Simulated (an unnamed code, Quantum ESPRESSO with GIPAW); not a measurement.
# Li3GaF6: which site gives which 7Li line?

The values are calculated: DFT, PBEsol, plane-wave PAW (pslibrary 1.0.0 recipes), scalar-relativistic, GIPAW shieldings (Quantum ESPRESSO with GIPAW, a patched development version). Reference lines, from the same functional and files: 7Li: δ = (87.45 − σ), zero at aqueous Li+, fitted to 8 measured values, from Li2CO3, Li2O, Li2S, Li2Si2O5, LiBr, LiCl, LiF and LiPF6, with a scatter of 0.96 ppm r.m.s., with σ taken with the shape term of a sphere (3.6 ppm here). Kinds of site that fitted badly were split off after the misses were seen, so the scatter is that of the points kept. Spans are on the shift scale.

```cif
data_structure
_symmetry_space_group_name_H-M 'P 1'
_symmetry_Int_Tables_number 1
_cell_length_a 5.4466
_cell_length_b 5.4466
_cell_length_c 5.4466
_cell_angle_alpha 60.000
_cell_angle_beta 60.000
_cell_angle_gamma 60.000
_cell_volume 114.25
loop_
_atom_site_label
_atom_site_type_symbol
_atom_site_fract_x
_atom_site_fract_y
_atom_site_fract_z
_atom_site_occupancy
Ga1 Ga 0.00000 0.00000 0.00000 1
F2 F 0.75449 0.24551 0.24551 1
F3 F 0.75449 0.24551 0.75449 1
F4 F 0.24551 0.75449 0.24551 1
F5 F 0.75449 0.75449 0.24551 1
F6 F 0.24551 0.75449 0.75449 1
F7 F 0.24551 0.24551 0.75449 1
Li8 Li 0.50000 0.50000 0.50000 1
Li9 Li 0.75000 0.75000 0.75000 1
Li10 Li 0.25000 0.25000 0.25000 1
```

The cell is a computed entry of the Materials Project; it need not be the form that is stable at ambient conditions. The coordinates shown are those after relaxation (atoms relaxed).

The Li sites:

```tsv
site	atom no.	atoms in cell	site symmetry	surroundings	bonds (Å)
Li(1)	8	1	m-3m	LiF6	1.960
Li(2)	9	2	-43m	LiF12	2.724
```

The lines to be assigned:

```tsv
line	δ_iso (ppm)	relative area	span (ppm)	skew
A	1.75	1	0.00	-
B	-1.44	2	0.00	-
```

Simulated spectrum: 7Li fast MAS, 11.7 T (193.6 MHz), lines broadened by 0.5 ppm; rigid lattice, with dipolar and J couplings and satellite transitions left out.

δ (ppm), intensity and a bar:
```
     3.87       0.00 
     3.64       0.00 
     3.41       0.00 
     3.18       0.00 
     2.97       0.00 
     2.74       0.01 
     2.51       0.01 
     2.29       0.03 #
     2.06       0.17 #####
     1.83       0.46 ##############
     1.74       0.50 ###############
     1.62       0.41 ############
     1.39       0.13 ####
     1.16       0.03 #
     0.93       0.01 
     0.71       0.01 
     0.48       0.01 
     0.25       0.01 
     0.04       0.01 
    -0.19       0.01 
    -0.42       0.01 
    -0.64       0.02 #
    -0.87       0.06 ##
    -1.10       0.29 #########
    -1.33       0.87 ##########################
    -1.44       1.00 ##############################
    -1.54       0.88 ##########################
    -1.77       0.31 #########
    -2.00       0.06 ##
    -2.22       0.02 #
    -2.45       0.01 
    -2.68       0.01 
    -2.89       0.01 
    -3.12       0.00 
    -3.35       0.00 
    -3.57       0.00
```

Most prominent maxima (ppm: height): 1.74: 0.50, -1.44: 1.00.

Assign each line to a crystallographic site.

By the calculation: A is Li(1) (LiF6); B is Li(2) (LiF12). The areas settle A and B, whose multiplicities are unique. Shielding rises with the number of neighbours over these sites, the usual order.

Wall times in the study that this comes from, which may hold more runs than are used here (PBEsol, Li3GaF6, 10 atoms, k-mesh 3×3×3, cutoff 70 Ry), all on 4 MPI ranks of Arm Neoverse V1, shared host:

| program | run | wall time |
| --- | --- | --- |
| Quantum ESPRESSO's pw.x | SCF | 20 s |
| Quantum ESPRESSO's gipaw.x | NMR shieldings | 4.5 min |

Each time is that of one step. Some steps read the files of earlier runs, which need not all be listed here.

[Banner, clock, file and message-heading lines were taken out of the pw.x and gipaw.x logs.]

[Logs are printed without paths, hosts, clocks, repeated set-up lines and the standing remarks that a program may print on its own settings, such as how far it seeks lower states.]

[Hosts, paths, dates, database ids (printed as entryN), source tags and the programs' standing remarks are cut or masked in the printed files.]

[This study's Quantum ESPRESSO runs used a patched development version (8.0dev).]
